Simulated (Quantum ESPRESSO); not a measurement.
Records of electronic-structure calculations.

InAs (F-43m): phonons by linear response. Symmetry: F-43m, No. 216, cubic system. Conventional cell: a = 6.023 Å, b = 6.023 Å, c = 6.023 Å, α = 90.00°, β = 90.00°, γ = 90.00°. Nearest to In lie 4 As at 2.61 Å. Nearest to As lie 4 In at 2.61 Å. Farther neighbours are not listed. The calculation used DFT LDA, scalar-relativistic, plane waves, PseudoDojo norm-conserving pseudopotentials in Quantum ESPRESSO 7.5, with cutoff 88 Ry, 8×8×8 k-mesh, fixed occupations, response threshold 1.00e-18, field response on, 2×2×2 q-mesh in one of its runs. The space group after relaxation is F-43m. The volume per atom is 27.3 Å³ and the gap on the k-mesh is 0.602 eV. The highest optical zone-centre mode (no LO-TO term) is 215.8 cm⁻¹. The highest mode moved by the LO-TO term is 231.9 cm⁻¹ and the mean high-frequency dielectric constant is 17.6. The largest Born charge in size (third of the trace) is 2.53 e. The mean static dielectric constant is 20.3, the q mesh is 2×2×2 and the lowest mode on the q mesh (acoustic ones at the zone centre apart) is 41.7 cm⁻¹. The zero-point energy per atom is 28.7 meV and the heat capacity at 300 K is 23.6 J/(mol atoms K). The vibrational entropy at 300 K is 37.4 J/(mol atoms K) and the imaginary modes on the q mesh are none. InAs (F-43m) is dynamically stable on the 2×2×2 mesh; its spectrum reaches 232 cm⁻¹. At the LDA level the optical modes of InAs (F-43m) at the zone centre (no LO-TO term) lie at 216 cm⁻¹. The database entry behind the starting cell differs from later determinations by our own check (about 0.4 % short). These are harmonic frequencies at zero temperature: anharmonic shifts and linewidths and thermal expansion are left out. The q mesh stands for a supercell only 8.5 Å across, so branches between the solved wavevectors are rough.

Measured cost of this study's runs, whether or not they are used above (LDA, InAs, 2 atoms), on shared hosts:

| program | run | k-mesh | cutoff | q-mesh | hardware | runs | wall time |
| --- | --- | --- | --- | --- | --- | --- | --- |
| Quantum ESPRESSO's pw.x | SCF | 6×6×6 | 88 Ry | – | 4 MPI ranks of Intel Xeon Platinum 8375C at 2.90GHz (Ice Lake) | 1 | 9.9 s |
| Quantum ESPRESSO's pw.x | cell relaxation | 8×8×8 | 106 Ry | – | 4 MPI ranks of Intel Xeon Platinum 8375C at 2.90GHz (Ice Lake) | 1 | 2.3 min |
| Quantum ESPRESSO's pw.x | SCF | 8×8×8 | 88 Ry | – | 4 MPI ranks of Intel Xeon Platinum 8375C at 2.90GHz (Ice Lake) | 3 | 27 to 31 s each |
| Quantum ESPRESSO's ph.x | phonons by linear response | 8×8×8 | 88 Ry | 2×2×2 | 4 MPI ranks of Intel Xeon Platinum 8375C at 2.90GHz (Ice Lake) | 1 | 58 min |
| Quantum ESPRESSO's q2r.x | real-space force constants | 8×8×8 | 88 Ry | 2×2×2 | 1 thread of Intel Xeon Platinum 8375C at 2.90GHz (Ice Lake) | 1 | 0.69 s |
| Quantum ESPRESSO's matdyn.x | phonon dispersion | 8×8×8 | 88 Ry | 2×2×2 | 1 thread of Intel Xeon Platinum 8375C at 2.90GHz (Ice Lake) | 3 | 0.58 to 0.61 s each |
| Quantum ESPRESSO's matdyn.x | phonon density of states | 8×8×8 | 88 Ry | 2×2×2 | 1 thread of Intel Xeon Platinum 8375C at 2.90GHz (Ice Lake) | 1 | 4.9 s |
| Quantum ESPRESSO's dynmat.x | zone-centre modes, IR and Raman | 8×8×8 | 88 Ry | – | 1 thread of Intel Xeon Platinum 8375C at 2.90GHz (Ice Lake) | 3 | 0.57 to 0.6 s each |
| Quantum ESPRESSO's dynmat.x | zone-centre modes, IR and Raman (altered settings) | 8×8×8 | 88 Ry | – | 1 thread of Intel Xeon Platinum 8375C at 2.90GHz (Ice Lake) | 1 | 0.59 s |
| Quantum ESPRESSO's ph.x | phonons by linear response | 8×8×8 | 88 Ry | – | 4 MPI ranks of Intel Xeon Platinum 8375C at 2.90GHz (Ice Lake) | 2 | 11 to 12 min each |

Each time is that of one step. Some steps read the files of earlier runs, which need not all be listed here.

[Hosts, paths, dates, database ids (printed as entryN), source tags and the programs' standing remarks are cut or masked in the printed files.]
